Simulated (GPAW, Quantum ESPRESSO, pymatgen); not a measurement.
# HgSe: relaxed cells against the measured structure

The experiment: a structure determination of HgSe (Inorganic Materials (USSR) (see: Izv.Akad.Nauk, Neorg.Mater.) 4 30 1968; from the Crystallography Open Database) gives coordinates of symmetry F-43m and, in the standard setting, a = 6.0780 Å; the temperature isn't stated. The entry comes from a compilation or from a paper whose title names another subject. Of 2 other database entries left by a screen for date, conditions and known doubts (one for each paper, copies merged, outliers from papers on other subjects dropped), 2 agree within 0.3 % on the edges; their volumes differ by -0.3 to +0.3 %. The runs start from another database entry of the same phase, one of these (a = 6.0720 Å). The calculations give a static lattice, without the thermal and zero-point expansion that the measured cell holds, so a cell somewhat smaller than measured can be the better one. How near does each level of theory come, and at what cost?

Program: Quantum ESPRESSO 7.5. Level of theory: plane-wave DFT, scalar-relativistic, without spin-orbit coupling; levels PBE, PBEsol, LDA, vdW-DF-cx, rev-vdW-DF2 and PBE-D3(BJ), program as each step says. Results are calculated unless marked as measured.

**1. The starting structure**

It takes space group F-43m (No. 216, cubic). Conventional cell: a = 6.072 Å, b = 6.072 Å, c = 6.072 Å, α = 90.00°, β = 90.00°, γ = 90.00°. Nearest to Hg lie 4 Se at 2.63 Å. Nearest to Se lie 4 Hg at 2.63 Å. Farther neighbours and most contacts between anions are not listed.

**2. PBE, the base run (Quantum ESPRESSO, GBRV 1.5 ultrasoft)**

The work starts with PBE at the base settings of this series. The cutoff is 544 eV.

File pw.in:

```
&control
  calculation = 'vc-relax'
  pseudo_dir = './'
  outdir = './tmp'
  disk_io = 'none'
  tstress = .true.
  tprnfor = .true.
  forc_conv_thr = 3.89e-04
  etot_conv_thr = 1.0e-4
  nstep = 60
/
&system
  ibrav = 0
  nat = 2
  ntyp = 2
  ecutwfc = 40
  ecutrho = 240
  occupations = 'smearing'
  smearing = 'fd'
  degauss = 0.00367
/
&electrons
  conv_thr = 1.0e-08
  mixing_beta = 0.4
  electron_maxstep = 120
/
&ions
/
&cell
  press_conv_thr = 0.15
/
ATOMIC_SPECIES
  Hg 200.592 hg_pbe_v1.uspp.F.UPF
  Se 78.971 se_pbe_v1.uspp.F.UPF
CELL_PARAMETERS angstrom
  0.00000000 3.03600000 3.03600000
  3.03600000 0.00000000 3.03600000
  3.03600000 3.03600000 0.00000000
ATOMIC_POSITIONS crystal
  Hg 0.00000000 0.00000000 0.00000000
  Se 0.25000000 0.25000000 0.25000000
K_POINTS automatic
  8 8 8 0 0 0
```

Run with:

```console
> OMP_NUM_THREADS=1 mpirun -n 4 pw.x -nk 4 -in pw.in > pw.x.log
```

Log:

```text
Program PWSCF v.7.5 starts

     This program is part of the open-source Quantum ESPRESSO suite
     for quantum simulation of materials; please cite
         "P. Giannozzi et al., J. Phys.:Condens. Matter 21 395502 (2009);
         "P. Giannozzi et al., J. Phys.:Condens. Matter 29 465901 (2017);
         "P. Giannozzi et al., J. Chem. Phys. 152 154105 (2020);
          URL
     in publications or presentations arising from this work. More details at

     Parallel version (MPI & OpenMP), running on       4 processor cores
     Number of MPI processes:                 4
     Threads/MPI process:                     1

     MPI processes distributed on     1 nodes
     21376 MiB available memory on the printing compute node when the environment starts

     Current dimensions of program PWSCF are:
     Max number of different atomic species (ntypx) = 10
     Max number of k-points (npk) =  40000
     Max angular momentum in pseudopotentials (lmaxx) =  4
     Message from routine setup:
     using ibrav=0 with symmetry is DISCOURAGED, use correct ibrav instead

     K-points division:     npool     =       4
     Subspace diagonalization in iterative solution of the eigenvalue problem:
     a serial algorithm will be used

     G-vector sticks info
     --------------------
     sticks:   dense  smooth     PW     G-vecs:    dense   smooth      PW
     Sum        1075     733    223                23589    12939    2229

     Using Slab Decomposition

     bravais-lattice index     =            0
     lattice parameter (alat)  =       8.1136  a.u.
     unit-cell volume          =     377.6869 (a.u.)^3
     number of atoms/cell      =            2
     number of atomic types    =            2
     number of electrons       =        18.00
     number of Kohn-Sham states=           13
     kinetic-energy cutoff     =      40.0000  Ry
     charge density cutoff     =     240.0000  Ry
     scf convergence threshold =      1.0E-08
     mixing beta               =       0.4000
     number of iterations used =            8  plain     mixing
     energy convergence thresh.=      1.0E-04
     force convergence thresh. =      3.9E-04
     press convergence thresh. =      1.5E-01
     Exchange-correlation= SLA  PW   PBE  PBE
                           (   1   4   3   4   0   0   0)
     nstep                     =           60

     celldm(1)=   8.113638  celldm(2)=   0.000000  celldm(3)=   0.000000
     celldm(4)=   0.000000  celldm(5)=   0.000000  celldm(6)=   0.000000

     crystal axes: (cart. coord. in units of alat)
               a(1) = (   0.000000   0.707107   0.707107 )
               a(2) = (   0.707107   0.000000   0.707107 )
               a(3) = (   0.707107   0.707107   0.000000 )

     reciprocal axes: (cart. coord. in units 2 pi/alat)
               b(1) = ( -0.707107  0.707107  0.707107 )
               b(2) = (  0.707107 -0.707107  0.707107 )
               b(3) = (  0.707107  0.707107 -0.707107 )

     PseudoPot. # 1 for Hg read from file:
     ./hg_pbe_v1.uspp.F.UPF
     Pseudo is Ultrasoft + core correction, Zval = 12.0
     Generated by new atomic code, or converted to UPF format
     Using radial grid of  985 points,  6 beta functions with:
                l(1) =   0
                l(2) =   0
                l(3) =   1
                l(4) =   1
                l(5) =   2
                l(6) =   2
     Q(r) pseudized with  8 coefficients,  rinner =    2.000   2.000   2.000
                                                       2.000   2.000

     PseudoPot. # 2 for Se read from file:
     ./se_pbe_v1.uspp.F.UPF
     Pseudo is Ultrasoft + core correction, Zval =  6.0
     Generated by new atomic code, or converted to UPF format
     Using radial grid of  877 points,  6 beta functions with:
                l(1) =   0
                l(2) =   0
                l(3) =   1
                l(4) =   1
[...]
Q(r) pseudized with  8 coefficients,  rinner =    1.300   1.300   1.300
                                                       1.300   1.300

     atomic species   valence    mass     pseudopotential
     Hg               12.00   200.59200     Hg( 1.00)
     Se                6.00    78.97100     Se( 1.00)

     24 Sym. Ops. (no inversion) found

   Cartesian axes

     site n.     atom                  positions (alat units)
         1        Hg     tau(   1) = (   0.0000000   0.0000000   0.0000000  )
         2        Se     tau(   2) = (   0.3535534   0.3535534   0.3535534  )

     number of k points=    29  Fermi-Dirac smearing, width (Ry)=  0.0037
     [... k-point list left out ...]

     Dense  grid:    23589 G-vectors     FFT dimensions: (  45,  45,  45)

     Smooth grid:    12939 G-vectors     FFT dimensions: (  36,  36,  36)

     Estimated max dynamical RAM per process >      43.67 MB

     Estimated total dynamical RAM >     157.40 MB

     Initial potential from superposition of free atoms

     starting charge      17.9999, renormalised to      18.0000
     Starting wfcs are   13 randomized atomic wfcs

     total cpu time spent up to now is        0.8 secs

     per-process dynamical memory:    42.3 Mb

     Self-consistent Calculation

     iteration #  1     ecut=    40.00 Ry     beta= 0.40
[...]
number of atomic types    =            2
     number of electrons       =        18.00
     number of Kohn-Sham states=           13
     kinetic-energy cutoff     =      40.0000  Ry
     charge density cutoff     =     240.0000  Ry
     scf convergence threshold =      1.0E-10
     mixing beta               =       0.4000
     number of iterations used =            8  plain     mixing
     press convergence thresh. =      1.5E-01
     Exchange-correlation= SLA  PW   PBE  PBE
                           (   1   4   3   4   0   0   0)

     celldm(1)=   8.113638  celldm(2)=   0.000000  celldm(3)=   0.000000
     celldm(4)=   0.000000  celldm(5)=   0.000000  celldm(6)=   0.000000

     crystal axes: (cart. coord. in units of alat)
               a(1) = (   0.000000   0.729575   0.729575 )
               a(2) = (   0.729575   0.000000   0.729575 )
               a(3) = (   0.729575   0.729575  -0.000000 )

     reciprocal axes: (cart. coord. in units 2 pi/alat)
               b(1) = ( -0.685330  0.685330  0.685330 )
               b(2) = (  0.685330 -0.685330  0.685330 )
               b(3) = (  0.685330  0.685330 -0.685330 )

     PseudoPot. # 1 for Hg read from file:
     ./hg_pbe_v1.uspp.F.UPF
     Pseudo is Ultrasoft + core correction, Zval = 12.0
     Generated by new atomic code, or converted to UPF format
     Using radial grid of  985 points,  6 beta functions with:
[...]
Q(r) pseudized with  8 coefficients,  rinner =    2.000   2.000   2.000
                                                       2.000   2.000

     PseudoPot. # 2 for Se read from file:
     ./se_pbe_v1.uspp.F.UPF
     Pseudo is Ultrasoft + core correction, Zval =  6.0
     Generated by new atomic code, or converted to UPF format
     Using radial grid of  877 points,  6 beta functions with:
[...]
l(2) =   0
                l(3) =   1
                l(4) =   1
                l(5) =   2
                l(6) =   2
     Q(r) pseudized with  8 coefficients,  rinner =    1.300   1.300   1.300
                                                       1.300   1.300

     atomic species   valence    mass     pseudopotential
     Hg               12.00   200.59200     Hg( 1.00)
     Se                6.00    78.97100     Se( 1.00)

     24 Sym. Ops. (no inversion) found

   Cartesian axes

     site n.     atom                  positions (alat units)
         1        Hg     tau(   1) = (  -0.0000000   0.0000000  -0.0000000  )
         2        Se     tau(   2) = (   0.3647875   0.3647875   0.3647875  )

     number of k points=    29  Fermi-Dirac smearing, width (Ry)=  0.0037
     [... k-point list left out ...]

     Dense  grid:    26229 G-vectors     FFT dimensions: (  45,  45,  45)

     Smooth grid:    14211 G-vectors     FFT dimensions: (  36,  36,  36)

     Estimated max dynamical RAM per process >      47.61 MB

     Estimated total dynamical RAM >     171.21 MB

     Initial potential from superposition of free atoms

     starting charge      17.9999, renormalised to      18.0000
     Starting wfcs are   13 randomized atomic wfcs

[...]
per-process dynamical memory:    44.7 Mb

     Self-consistent Calculation

[...]
total energy              =    -151.41021784 Ry
[...]
iteration #  6     ecut=    40.00 Ry     beta= 0.40
     Davidson diagonalization with overlap
     ethr =  5.14E-08,  avg # of iterations =  2.2

     total cpu time spent up to now is       19.9 secs

     total energy              =    -151.41022028 Ry
     estimated scf accuracy    <       0.00000907 Ry

     iteration #  7     ecut=    40.00 Ry     beta= 0.40
     Davidson diagonalization with overlap
     ethr =  5.04E-08,  avg # of iterations =  2.0

     total cpu time spent up to now is       20.2 secs

     total energy              =    -151.41022277 Ry
     estimated scf accuracy    <       0.00000020 Ry

     iteration #  8     ecut=    40.00 Ry     beta= 0.40
     Davidson diagonalization with overlap
     ethr =  1.10E-09,  avg # of iterations =  4.8

     total cpu time spent up to now is       20.6 secs

     total energy              =    -151.41022281 Ry
     estimated scf accuracy    <       0.00000013 Ry

     iteration #  9     ecut=    40.00 Ry     beta= 0.40
     Davidson diagonalization with overlap
     ethr =  7.45E-10,  avg # of iterations =  2.1

     total cpu time spent up to now is       20.9 secs

     total energy              =    -151.41022286 Ry
     estimated scf accuracy    <       0.00000002 Ry

     iteration # 10     ecut=    40.00 Ry     beta= 0.40
     Davidson diagonalization with overlap
     ethr =  1.10E-10,  avg # of iterations =  2.4

     total cpu time spent up to now is       21.3 secs

     End of self-consistent calculation
     [... eigenvalues left out ...]
     the Fermi energy is     5.2585 ev

!    total energy              =    -151.41022287 Ry
     estimated scf accuracy    <          1.7E-11 Ry
     smearing contrib. (-TS)   =      -0.00004946 Ry
     internal energy E=F+TS    =    -151.41017341 Ry

     The total energy is F=E-TS. E is the sum of the following terms:
     one-electron contribution =     -31.84710391 Ry
     hartree contribution      =      28.61545032 Ry
     xc contribution           =     -68.71634088 Ry
     ewald contribution        =     -79.46217894 Ry

     convergence has been achieved in  10 iterations

     Forces acting on atoms (cartesian axes, Ry/au):

     atom    1 type  1   force =     0.00000000    0.00000000   -0.00000000
     atom    2 type  2   force =    -0.00000000   -0.00000000    0.00000000

     Total force =     0.000000     Total SCF correction =     0.000000

     Computing stress (Cartesian axis) and pressure

          total   stress  (Ry/bohr**3)                   (kbar)     P=        0.02
   0.00000016   0.00000000   0.00000000            0.02        0.00        0.00
   0.00000000   0.00000016   0.00000000            0.00        0.02        0.00
   0.00000000   0.00000000   0.00000016            0.00        0.00        0.02

     Message from routine punch:
     Nothing written, as per user request (disk_io='none')

     [... timings left out ...]
=------------------------------------------------------------------------------=
   JOB DONE.
=------------------------------------------------------------------------------=
```

Elapsed: 22 s, on 4 MPI ranks of Arm Neoverse V2, shared host; peak memory 0.38 GiB.

The steps of the relaxation:

```csv
step,energy less that of the first step (eV),largest force (eV/Å),volume (Å³)
1,0.0000,0.0000,55.97
2,-0.0385,0.0000,57.42
3,-0.0655,0.0000,59.04
4,-0.0792,0.0000,61.17
5,-0.0794,0.0000,61.45
6,-0.0794,0.0000,61.47
7,-0.0802,0.0000,61.47
```

```csv
"conventional cell, symmetrised",before,after,change
a (Å),6.072,6.265,+3.2 %
b (Å),6.072,6.265,+3.2 %
c (Å),6.072,6.265,+3.2 %
volume (Å³/atom),27.98,30.74,+9.8 %
```

Final coordinates:

```
CELL_PARAMETERS angstrom
0.00000 3.13247 3.13247
3.13247 0.00000 3.13247
3.13247 3.13247 0.00000
ATOMIC_POSITIONS crystal
Hg 0.00000 0.00000 0.00000
Se 0.25000 0.25000 0.25000
```

Quantum ESPRESSO ends a cell relaxation with one calculation on a basis chosen anew, whose energy isn't comparable with those of the walk. The program keeps the symmetry of the start, so no distortion to lower symmetry was tested.

Conventional cell: a = 6.2649 Å (+3.08 %); volume 30.737 Å³ an atom.

PBE: volume error +9.5 %.

**3. PBEsol**

PBEsol was built with lattice constants of solids in mind.

Edit pw.in of step 2 so:

```diff
@@ -32,4 +32,4 @@
 ATOMIC_SPECIES
-  Hg 200.592 hg_pbe_v1.uspp.F.UPF
-  Se 78.971 se_pbe_v1.uspp.F.UPF
+  Hg 200.592 hg_pbesol_v1.uspp.F.UPF
+  Se 78.971 se_pbesol_v1.uspp.F.UPF
 CELL_PARAMETERS angstrom
```

Log:

```text
[banner, memory and clock lines left out]
Program PWSCF v.7.5 starts

          URL

     Message from routine setup:
     using ibrav=0 with symmetry is DISCOURAGED, use correct ibrav instead

     G-vector sticks info

     bravais-lattice index     =            0
     lattice parameter (alat)  =       8.1136  a.u.
     unit-cell volume          =     377.6869 (a.u.)^3
     number of atoms/cell      =            2
[...]
Total force =     0.000000     Total SCF correction =     0.000000

     Computing stress (Cartesian axis) and pressure

          total   stress  (Ry/bohr**3)                   (kbar)     P=        0.01
[...]
0.00000000   0.00000009   0.00000000            0.00        0.01        0.00
  -0.00000000   0.00000000   0.00000009           -0.00        0.00        0.01

     Message from routine punch:
     Nothing written, as per user request (disk_io='none')

     [... timings left out ...]
[key lines of the parts left out:]
!    total energy              =    -150.85531161 Ry
the Fermi energy is     5.9283 ev
convergence has been achieved in  10 iterations
```

The job ended after 19 s (4 MPI ranks; peak memory 0.38 GiB; 74 s of CPU time).

Conventional cell: a = 6.1388 Å (+1.00 %); volume 28.918 Å³ an atom.

PBEsol: volume error +3.0 %, against +9.5 % for PBE; the edges move by 2.01 % at most.

**4. LDA**

The local density approximation comes next; it usually gives cells that are too small.

Edit pw.in of step 3 so:

```diff
@@ -32,4 +32,4 @@
 ATOMIC_SPECIES
-  Hg 200.592 hg_pbesol_v1.uspp.F.UPF
-  Se 78.971 se_pbesol_v1.uspp.F.UPF
+  Hg 200.592 hg_lda_v1.uspp.F.UPF
+  Se 78.971 se_lda_v1.uspp.F.UPF
 CELL_PARAMETERS angstrom
```

Log:

```text
[banner, memory and clock lines left out]
Program PWSCF v.7.5 starts

          URL

     Message from routine setup:
     using ibrav=0 with symmetry is DISCOURAGED, use correct ibrav instead

     G-vector sticks info

     bravais-lattice index     =            0
     lattice parameter (alat)  =       8.1136  a.u.
     unit-cell volume          =     377.6869 (a.u.)^3
     number of atoms/cell      =            2
[...]
Total force =     0.000000     Total SCF correction =     0.000000

     Computing stress (Cartesian axis) and pressure

          total   stress  (Ry/bohr**3)                   (kbar)     P=       -0.08
[...]
-0.00000000  -0.00000055   0.00000000           -0.00       -0.08        0.00
   0.00000000   0.00000000  -0.00000055            0.00        0.00       -0.08

     Message from routine punch:
     Nothing written, as per user request (disk_io='none')

     [... timings left out ...]
[key lines of the parts left out:]
!    total energy              =    -150.72781961 Ry
the Fermi energy is     6.2103 ev
convergence has been achieved in  10 iterations
```

It took 12 s on 4 MPI ranks; peak memory 0.37 GiB; 47 s of CPU time.

Conventional cell: a = 6.0704 Å (-0.13 %); volume 27.961 Å³ an atom.

LDA: volume error -0.4 %, against +9.5 % for PBE; the edges move by 3.11 % at most.

**5. vdW-DF-cx**

vdW-DF-cx is a nonlocal functional that holds dispersion in the density itself; it runs on the PBE potentials.

Edit pw.in of step 4 so:

```diff
@@ -20,2 +20,3 @@
   degauss = 0.00367
+  input_dft = 'vdw-df-cx'
 /
@@ -32,4 +33,4 @@
 ATOMIC_SPECIES
-  Hg 200.592 hg_lda_v1.uspp.F.UPF
-  Se 78.971 se_lda_v1.uspp.F.UPF
+  Hg 200.592 hg_pbe_v1.uspp.F.UPF
+  Se 78.971 se_pbe_v1.uspp.F.UPF
 CELL_PARAMETERS angstrom
```

Log:

```text
[banner, memory and clock lines left out]
Program PWSCF v.7.5 starts

          URL

     IMPORTANT: XC functional enforced from input :
     Exchange-correlation= VDW-DF-CX
                           (   1   4  27   0   1   0   0)
     Any further DFT definition will be discarded
     Please, verify this is what you really want

     Message from routine setup:
     using ibrav=0 with symmetry is DISCOURAGED, use correct ibrav instead

[...]
-0.00000000  -0.00000000   0.00000030           -0.00       -0.00        0.04

     Message from routine punch:
     Nothing written, as per user request (disk_io='none')

     [... timings left out ...]
Note: The following floating-point exceptions are signalling: IEEE_UNDERFLOW_FLAG
Note: The following floating-point exceptions are signalling: IEEE_UNDERFLOW_FLAG
Note: The following floating-point exceptions are signalling: IEEE_UNDERFLOW_FLAG
Note: The following floating-point exceptions are signalling: IEEE_UNDERFLOW_FLAG
[key lines of the parts left out:]
!    total energy              =    -151.06180471 Ry
the Fermi energy is     5.7642 ev
convergence has been achieved in  11 iterations
```

Elapsed: 40 s, on 4 MPI ranks; peak memory 0.56 GiB; 2.7 min of CPU time.

Conventional cell: a = 6.1664 Å (+1.46 %); volume 29.310 Å³ an atom.

vdW-DF-cx: volume error +4.4 %, against +9.5 % for PBE; the edges move by 1.57 % at most.

(Part 1 of 2 ends here.)

[Logs are printed without paths, hosts, clocks, repeated set-up lines and the standing remarks that a program may print on its own settings, such as how far it seeks lower states.]

[Hosts, paths, dates, database ids (printed as entryN), source tags and the programs' standing remarks are cut or masked in the printed files.]

[Quantum ESPRESSO's closing line is left out.]
